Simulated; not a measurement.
# TlBr: doping and the phonons, part 2 of 3

Does heavy doping soften TlBr?

DFT PBE, scalar-relativistic, plane waves, PAW.

So far, highest frequency (cm⁻¹): step 4 (phonons, charge -0.2 e/cell) 96.

## Step 7: Ground state, charge -0.02 e/cell

Contents of input.yaml:

```yaml
crystal:
  lattice:
    - [3.98, 0.0, 0.0]
    - [0.0, 3.98, 0.0]
    - [0.0, 0.0, 3.98]
  atoms:
    - { symbol: Tl, position: [0.0, 0.0, 0.0] }
    - { symbol: Br, position: [0.5, 0.5, 0.5] }
total_charge: -0.02
kpoints:
  mp_grid: { grid: [8, 8, 8] }
hamiltonian:
  xc: pbe
scf:
  occupations: { method: fermi_dirac, width: 0.1 }
  n_extra_bands: 8
output:
  forces: true
  stress: true
  eigenvalues: true
  populations: true
```

Launch:

```sh
> dft run input.yaml --threads 4 --pin off --max-ram 8192MiB --backend cpu --events-out ev --progress --plain --runs-dir out
```

Numbers of over 12 decimals in the logs are rounded to 6 here.

Log:

```text
[...]
Crystal: 2 atoms, lattice volume = 63.045 Å³
Basis set: ecut = 420 eV, 1237 PW (Γ), exchange–correlation on 54×54×54 points (8 copies of the dense FFT grid, shifted against one another)
Bands: 19, of which v1, the nominal top of the filled ones, is band 10 counted from 1 (9 counted from 0)
Symmetry: 48 space group operations
[...]
k-points: 35 of 512
[...]
k-point 1: bands = [... 6 lower, 0.3702, 3.9024, 3.9024, 3.9229, 10.9066, 12.1565, 12.1565, 12.2451, ... 5 higher]
  k-point 2: bands = [... 6 lower, 0.0489, 4.0715, 4.0715, 4.2226, 9.2249, 11.6341, 11.6341, 12.5237, ... 5 higher]
  k-point 34: bands = [... 6 lower, 2.4097, 3.2183, 3.2183, 3.2183, 7.2848, 7.2848, 7.2848, 17.9477, ... 5 higher]
--- Löwdin populations: 2 sites ---
  site symbol       q [e]
     0     Tl     12.8066
     1     Br      7.1847
  spilling = 0.001433 (of n_electrons = 20.020000)
[key lines of the parts left out:]
SCF converged after 6 iterations
Free energy (F): -14228.852973 eV
Fermi energy:    7.245659 eV
P = ⅓ Tr σ = 1.1890 GPa (11.890 kbar)
```

Wall time 0.82 s (4 threads of Arm Neoverse V2, shared host); peak memory 0.34 GiB; 2.5 s of CPU time.

## Step 8: Phonons, charge -0.02 e/cell

input.yaml, the sections that differ from step 7:

```yaml
output:
  eigenvalues: true
phonons:
  method: dfpt
  qmesh: [2, 2, 2]
  temperatures: { t_max: 1000, t_step: 50 }
  qpath:
    path:
      - [[0.0, 0.0, 0.0], [0.0, 0.5, 0.0], [0.5, 0.5, 0.0], [0.0, 0.0, 0.0], [0.5, 0.5, 0.5], [0.0, 0.5, 0.0]]
      - [[0.5, 0.5, 0.5], [0.5, 0.5, 0.0]]
    npoints: 10
# crystal, total_charge, kpoints, hamiltonian, scf: as in step 7
```

Log:

```text
[...]
Crystal: 2 atoms, lattice volume = 63.045 Å³
Basis set: ecut = 420 eV, 1237 PW (Γ), exchange–correlation on 54×54×54 points (8 copies of the dense FFT grid, shifted against one another)
Bands: 19, of which v1, the nominal top of the filled ones, is band 10 counted from 1 (9 counted from 0)
Symmetry: 48 space group operations
k-points: 35 of 512
[...]
k-point 34: bands = [... 6 lower, 2.4098, 3.2185, 3.2185, 3.2185, 7.2849, 7.2849, 7.2849, 17.9479, ... 5 higher]
[...]
ASR residual: 5.279e-5 → 0.000e0 eV/Å²; symmetrization residual: 5.452e-5 eV/Å²
  ASR residual per site (eV/Å²): 3.88e-5 5.28e-5
  Γ frequencies (cm⁻¹): 0.00 0.00 0.00 39.78 39.78 39.78
--- Phonons (arbitrary-q DFPT): 4 irreducible q on the 2×2×2 mesh ---
[...]
interpolated dispersion: 62 rows × 6 modes
[...]
[key lines of the parts left out:]
SCF converged after 9 iterations
Free energy (F): -14228.852973 eV
Fermi energy:    7.245729 eV
```

Run time: 21 s. Hardware: 4 threads; peak memory 0.6 GiB.

No LO-TO term. The phonon branches at the labelled points (cm⁻¹):

| point | branch 1 | branch 2 | branch 3 | branch 4 | branch 5 | branch 6 |
| --- | --- | --- | --- | --- | --- | --- |
| Γ | 0 | 0 | 0 | 40 | 40 | 40 |
| halfway | 17 | 17 | 47 | 47 | 47 | 78 |
| X | 20 | 20 | 55 | 55 | 65 | 105 |
| halfway | 17 | 32 | 49 | 51 | 64 | 88 |
| M | 15 | 39 | 39 | 41 | 69 | 69 |
| halfway | 17 | 39 | 41 | 48 | 70 | 72 |
| Γ | 0 | 0 | 0 | 40 | 40 | 40 |
| halfway | 36 | 36 | 36 | 68 | 68 | 68 |
| R | 42 | 42 | 42 | 89 | 89 | 89 |
| halfway | 31 | 32 | 47 | 65 | 67 | 84 |
| X | 20 | 20 | 55 | 55 | 65 | 105 |
| jump to R | 42 | 42 | 42 | 89 | 89 | 89 |
| halfway | 31 | 41 | 41 | 69 | 79 | 79 |
| M | 15 | 39 | 39 | 41 | 69 | 69 |

The phonon branches as a text plot (rows in cm⁻¹):

```
    103 |      ***                                      **
     99 |         *                                    *
     94 |     *    *                                  *
     90 |                                     ***    *    *
     85 |    *                               *  *** *      *
     81 |           *                       *      *       ***
     77 |   *        *                     *      *         *
     72 |             *  *****           **        *          **
     68 |            ****     *         *           *        *  *
     63 |      ******         *        *            ******
     59 |  *  *                *     **              **
     55 |    * *****                 **                ***    *
     50 | *  **   **            *   *                **
     46 |   *       **   *******                   **          *
     42 |***          ********  ****        *******       ***** *
     37 |            ****    **         ****      **       *   **
     33 |  *        *          *     ***           **       **
     28 |          *           *     **              *
     24 | *       *             *   *                 **      *
     20 |    *******            *                       **     *
     15 |   *       ************   *                            *
     11 |* *                    ** *
      7 |**                      *
      2 |                         *
         Γ      X      M          Γ            R        X|R     M
```

Between step 4 and this run (charge -0.02 e/cell) the value for the highest frequency moves from 96 cm⁻¹ to 105 cm⁻¹ (+9 %).

## Step 9: Ground state, charge 0 e/cell

Against step 2, at the same geometry, the occupations, the smearing width and the band count change.

input.yaml, the sections that differ from step 8:

```yaml
output:
  forces: true
  stress: true
  eigenvalues: true
  populations: true
# crystal, kpoints, hamiltonian, scf: as in step 8
# total_charge: removed
# phonons: removed
```

Log:

```text
[...]
Crystal: 2 atoms, lattice volume = 63.045 Å³
Basis set: ecut = 420 eV, 1237 PW (Γ), exchange–correlation on 54×54×54 points (8 copies of the dense FFT grid, shifted against one another)
Bands: 18, of which v1, the nominal top of the filled ones, is band 10 counted from 1 (9 counted from 0)
Symmetry: 48 space group operations
[...]
k-points: 35 of 512
[...]
k-point 1: bands = [... 6 lower, 0.3748, 3.9131, 3.9131, 3.9332, 10.9158, 12.1624, 12.1624, 12.2598, ... 4 higher]
  k-point 2: bands = [... 6 lower, 0.0542, 4.0822, 4.0822, 4.2319, 9.2341, 11.6403, 11.6403, 12.5383, ... 4 higher]
  k-point 34: bands = [... 6 lower, 2.4097, 3.2295, 3.2295, 3.2295, 7.2950, 7.2950, 7.2950, 17.9620, ... 4 higher]
--- Löwdin populations: 2 sites ---
  site symbol       q [e]
     0     Tl     12.7900
     1     Br      7.1818
  spilling = 0.001412 (of n_electrons = 20.000000)
[key lines of the parts left out:]
SCF converged after 10 iterations
Free energy (F): -14228.993959 eV
Fermi energy:    6.130172 eV
P = ⅓ Tr σ = 1.2289 GPa (12.289 kbar)
```

Run time: 0.79 s. Hardware: 4 threads; peak memory 0.33 GiB; 2.7 s of CPU time.

Against step 2 (now occupations Fermi-Dirac, smearing width 0.1 eV and charge 0 e/cell), the free energy stays within 0.05 meV an atom and the gap on the ground-state mesh stays at 1.86 eV.

## Step 10: Phonons, charge 0 e/cell

input.yaml, the sections that differ from step 9:

```yaml
output:
  eigenvalues: true
phonons:
  method: dfpt
  qmesh: [2, 2, 2]
  temperatures: { t_max: 1000, t_step: 50 }
  qpath:
    path:
      - [[0.0, 0.0, 0.0], [0.0, 0.5, 0.0], [0.5, 0.5, 0.0], [0.0, 0.0, 0.0], [0.5, 0.5, 0.5], [0.0, 0.5, 0.0]]
      - [[0.5, 0.5, 0.5], [0.5, 0.5, 0.0]]
    npoints: 10
# crystal, kpoints, hamiltonian, scf: as in step 9
```

Log:

```text
[...]
Crystal: 2 atoms, lattice volume = 63.045 Å³
Basis set: ecut = 420 eV, 1237 PW (Γ), exchange–correlation on 54×54×54 points (8 copies of the dense FFT grid, shifted against one another)
Bands: 18, of which v1, the nominal top of the filled ones, is band 10 counted from 1 (9 counted from 0)
Symmetry: 48 space group operations
k-points: 35 of 512
[...]
optical modes at Γ + LO–TO along q̂ = [0.0000, 1.0000, 0.0000]:
      ω (cm⁻¹)  modes    IR ((D/Å)²/amu)
         36.94      2             3.5740
        106.63      1             1.7870
  optical modes at Γ + LO–TO along q̂ = [0.0000, 0.0000, 1.0000]:
      ω (cm⁻¹)  modes    IR ((D/Å)²/amu)
         36.94      2             3.5740
        106.63      1             1.7870
--- Phonons (arbitrary-q DFPT): 4 irreducible q on the 2×2×2 mesh ---
[...]
interpolated dispersion: 63 rows × 6 modes
[...]
[key lines of the parts left out:]
SCF converged after 11 iterations
Free energy (F): -14228.993959 eV
Fermi energy:    6.130175 eV
```

The job ended after 29 s (4 threads; peak memory 0.6 GiB).

## Step 11: Self-consistent run, charge 0.02 e/cell

input.yaml, the sections that differ from step 10:

```yaml
total_charge: 0.02
output:
  forces: true
  stress: true
  eigenvalues: true
  populations: true
# crystal, kpoints, hamiltonian, scf: as in step 10
# phonons: removed
```

Log:

```text
[...]
Crystal: 2 atoms, lattice volume = 63.045 Å³
Basis set: ecut = 420 eV, 1237 PW (Γ), exchange–correlation on 54×54×54 points (8 copies of the dense FFT grid, shifted against one another)
Bands: 18, of which v1, the nominal top of the filled ones, is band 10 counted from 1 (9 counted from 0)
Symmetry: 48 space group operations
[...]
k-points: 35 of 512
[...]
k-point 1: bands = [... 6 lower, 0.3800, 3.9046, 3.9046, 3.9259, 10.9210, 12.1676, 12.1676, 12.2671, ... 4 higher]
  k-point 2: bands = [... 6 lower, 0.0588, 4.0731, 4.0731, 4.2266, 9.2392, 11.6463, 11.6463, 12.5453, ... 4 higher]
  k-point 34: bands = [... 6 lower, 2.4161, 3.2222, 3.2222, 3.2222, 7.3041, 7.3041, 7.3041, 17.9643, ... 4 higher]
--- Löwdin populations: 2 sites ---
  site symbol       q [e]
     0     Tl     12.7811
     1     Br      7.1710
  spilling = 0.001395 (of n_electrons = 19.980000)
[key lines of the parts left out:]
SCF converged after 6 iterations
Free energy (F): -14229.099782 eV
Fermi energy:    5.179127 eV
P = ⅓ Tr σ = 1.1730 GPa (11.730 kbar)
```

The job ended after 0.78 s (4 threads; peak memory 0.34 GiB; 2.3 s of CPU time).

## Step 12: Phonons, charge 0.02 e/cell

input.yaml, the sections that differ from step 11:

```yaml
output:
  eigenvalues: true
phonons:
  method: dfpt
  qmesh: [2, 2, 2]
  temperatures: { t_max: 1000, t_step: 50 }
  qpath:
    path:
      - [[0.0, 0.0, 0.0], [0.0, 0.5, 0.0], [0.5, 0.5, 0.0], [0.0, 0.0, 0.0], [0.5, 0.5, 0.5], [0.0, 0.5, 0.0]]
      - [[0.5, 0.5, 0.5], [0.5, 0.5, 0.0]]
    npoints: 10
# crystal, total_charge, kpoints, hamiltonian, scf: as in step 11
```

Log:

```text
[...]
Crystal: 2 atoms, lattice volume = 63.045 Å³
Basis set: ecut = 420 eV, 1237 PW (Γ), exchange–correlation on 54×54×54 points (8 copies of the dense FFT grid, shifted against one another)
Bands: 18, of which v1, the nominal top of the filled ones, is band 10 counted from 1 (9 counted from 0)
Symmetry: 48 space group operations
k-points: 35 of 512
[...]
k-point 34: bands = [... 6 lower, 2.4161, 3.2222, 3.2222, 3.2222, 7.3041, 7.3041, 7.3041, 17.9643, ... 4 higher]
[...]
ASR residual: 5.710e-5 → 0.000e0 eV/Å²; symmetrization residual: 4.885e-5 eV/Å²
  ASR residual per site (eV/Å²): 5.71e-5 2.44e-5
  Γ frequencies (cm⁻¹): 0.00 0.00 0.00 36.61 36.61 36.61
--- Phonons (arbitrary-q DFPT): 4 irreducible q on the 2×2×2 mesh ---
[...]
interpolated dispersion: 62 rows × 6 modes
[...]
[key lines of the parts left out:]
SCF converged after 9 iterations
Free energy (F): -14229.099782 eV
Fermi energy:    5.179128 eV
```

The job ended after 20 s (4 threads; peak memory 0.58 GiB).

No LO-TO term. Phonon branches along the path, in cm⁻¹:

| point | branch 1 | branch 2 | branch 3 | branch 4 | branch 5 | branch 6 |
| --- | --- | --- | --- | --- | --- | --- |
| Γ | 0 | 0 | 0 | 37 | 37 | 37 |
| halfway | 16 | 16 | 44 | 44 | 47 | 77 |
| X | 19 | 19 | 53 | 53 | 65 | 104 |
| halfway | 16 | 32 | 46 | 51 | 63 | 87 |
| M | 13 | 38 | 39 | 39 | 68 | 68 |
| halfway | 16 | 39 | 41 | 45 | 69 | 70 |
| Γ | 0 | 0 | 0 | 37 | 37 | 37 |
| halfway | 35 | 35 | 36 | 67 | 67 | 67 |
| R | 41 | 41 | 41 | 88 | 88 | 88 |
| halfway | 31 | 32 | 47 | 64 | 65 | 83 |
| X | 19 | 19 | 53 | 53 | 65 | 104 |
| jump to R | 41 | 41 | 41 | 88 | 88 | 88 |
| halfway | 31 | 41 | 41 | 68 | 78 | 78 |
| M | 13 | 38 | 39 | 39 | 68 | 68 |

The phonon branches as a text plot (rows in cm⁻¹):

```
    102 |      ***                                      **
     97 |         *                                    *
     93 |     *    *                                  *
     89 |                                     ***    *    *
     84 |    *                               *   ** *      *
     80 |           *                       *      *       ***
     76 |   *        *                     *      *         *
     71 |             *  *****           **        *          **
     67 |       *    ****    *          *           *    *   *  *
     63 |      * ****         *        *            ** **
     58 |     *                *     **              **
     54 |  * * *****           *     **               ****    *
     50 |     *   ***               *                **
     45 | * **      **    ***** *   *              **          *
     41 |* *         ** ****** *** *        *******       *******
     37 |**          ***     **  **     ****      **       *
     32 |  *        *          *     ***           **       **
     28 |          *           *     **              *
     24 | *       *             *   *                 *       *
     19 |     *****             *                      ***     *
     15 |   **     ************* * *                            *
     11 |* *                    ** *
      6 | *                      *
      2 |*                        *
         Γ      X      M          Γ            R        X|R     M
```

On this path the spectrum ends at 104 cm⁻¹ (at X). No branch goes imaginary on this path.

## Step 13: Self-consistent run, charge 0.08 e/cell

input.yaml, the sections that differ from step 12:

```yaml
total_charge: 0.08
output:
  forces: true
  stress: true
  eigenvalues: true
  populations: true
# crystal, kpoints, hamiltonian, scf: as in step 12
# phonons: removed
```

Log:

```text
[...]
Crystal: 2 atoms, lattice volume = 63.045 Å³
Basis set: ecut = 420 eV, 1237 PW (Γ), exchange–correlation on 54×54×54 points (8 copies of the dense FFT grid, shifted against one another)
Bands: 18, of which v1, the nominal top of the filled ones, is band 10 counted from 1 (9 counted from 0)
Symmetry: 48 space group operations
[...]
k-points: 35 of 512
[...]
k-point 1: bands = [... 6 lower, 0.3966, 3.8780, 3.8780, 3.9033, 10.9371, 12.1841, 12.1841, 12.2886, ... 4 higher]
  k-point 2: bands = [... 6 lower, 0.0734, 4.0445, 4.0445, 4.2099, 9.2551, 11.6649, 11.6649, 12.5660, ... 4 higher]
  k-point 34: bands = [... 6 lower, 2.4366, 3.1995, 3.1995, 3.1995, 7.3320, 7.3320, 7.3320, 17.9707, ... 4 higher]
--- Löwdin populations: 2 sites ---
  site symbol       q [e]
     0     Tl     12.7549
     1     Br      7.1383
  spilling = 0.001346 (of n_electrons = 19.920000)
[key lines of the parts left out:]
SCF converged after 6 iterations
Free energy (F): -14229.403854 eV
Fermi energy:    4.991170 eV
P = ⅓ Tr σ = 1.0352 GPa (10.352 kbar)
```

Run time: 0.79 s. Hardware: 4 threads; peak memory 0.34 GiB.

## Step 14: Phonons, charge 0.08 e/cell

input.yaml, the sections that differ from step 13:

```yaml
output:
  eigenvalues: true
phonons:
  method: dfpt
  qmesh: [2, 2, 2]
  temperatures: { t_max: 1000, t_step: 50 }
  qpath:
    path:
      - [[0.0, 0.0, 0.0], [0.0, 0.5, 0.0], [0.5, 0.5, 0.0], [0.0, 0.0, 0.0], [0.5, 0.5, 0.5], [0.0, 0.5, 0.0]]
      - [[0.5, 0.5, 0.5], [0.5, 0.5, 0.0]]
    npoints: 10
# crystal, total_charge, kpoints, hamiltonian, scf: as in step 13
```

Log:

```text
[...]
Crystal: 2 atoms, lattice volume = 63.045 Å³
Basis set: ecut = 420 eV, 1237 PW (Γ), exchange–correlation on 54×54×54 points (8 copies of the dense FFT grid, shifted against one another)
Bands: 18, of which v1, the nominal top of the filled ones, is band 10 counted from 1 (9 counted from 0)
Symmetry: 48 space group operations
k-points: 35 of 512
[...]
k-point 34: bands = [... 6 lower, 2.4367, 3.1996, 3.1996, 3.1996, 7.3320, 7.3320, 7.3320, 17.9710, ... 4 higher]
[...]
ASR residual: 6.096e-5 → 0.000e0 eV/Å²; symmetrization residual: 5.082e-5 eV/Å²
  ASR residual per site (eV/Å²): 4.02e-5 6.10e-5
  Γ frequencies (cm⁻¹): 0.00 0.00 0.00 34.94 34.94 34.94
--- Phonons (arbitrary-q DFPT): 4 irreducible q on the 2×2×2 mesh ---
[...]
interpolated dispersion: 62 rows × 6 modes
[...]
[key lines of the parts left out:]
SCF converged after 9 iterations
Free energy (F): -14229.403854 eV
Fermi energy:    4.991291 eV
```

Run time: 20 s. Hardware: 4 threads; peak memory 0.58 GiB; 77 s of CPU time.

## Step 15: Ground state, charge 0.2 e/cell

input.yaml, the sections that differ from step 14:

```yaml
total_charge: 0.2
output:
  forces: true
  stress: true
  eigenvalues: true
  populations: true
# crystal, kpoints, hamiltonian, scf: as in step 14
# phonons: removed
```

Log:

```text
[...]
Crystal: 2 atoms, lattice volume = 63.045 Å³
Basis set: ecut = 420 eV, 1237 PW (Γ), exchange–correlation on 54×54×54 points (8 copies of the dense FFT grid, shifted against one another)
Bands: 18, of which v1, the nominal top of the filled ones, is band 10 counted from 1 (9 counted from 0)
Symmetry: 48 space group operations
[...]
k-points: 35 of 512
[...]
k-point 1: bands = [... 6 lower, 0.4301, 3.8247, 3.8247, 3.8581, 10.9698, 12.2174, 12.2174, 12.3320, ... 4 higher]
  k-point 2: bands = [... 6 lower, 0.1024, 3.9875, 3.9875, 4.1766, 9.2877, 11.7023, 11.7023, 12.6076, ... 4 higher]
  k-point 34: bands = [... 6 lower, 2.4777, 3.1539, 3.1539, 3.1539, 7.3879, 7.3879, 7.3879, 17.9845, ... 4 higher]
--- Löwdin populations: 2 sites ---
  site symbol       q [e]
     0     Tl     12.7020
     1     Br      7.0732
  spilling = 0.001251 (of n_electrons = 19.800000)
[key lines of the parts left out:]
SCF converged after 7 iterations
Free energy (F): -14229.991799 eV
Fermi energy:    4.822464 eV
P = ⅓ Tr σ = 0.7486 GPa (7.486 kbar)
```

The job ended after 0.84 s (4 threads; peak memory 0.34 GiB).

(Continued in part 3 of 3.)

[Launcher and loader lines and one remark on files are left out of these logs.]

[Logs are printed without paths, hosts, clocks, repeated set-up lines and the standing remarks that a program may print on its own settings, such as how far it seeks lower states.]

[Hosts, paths, dates, database ids (printed as entryN), source tags and the programs' standing remarks are cut or masked in the printed files.]
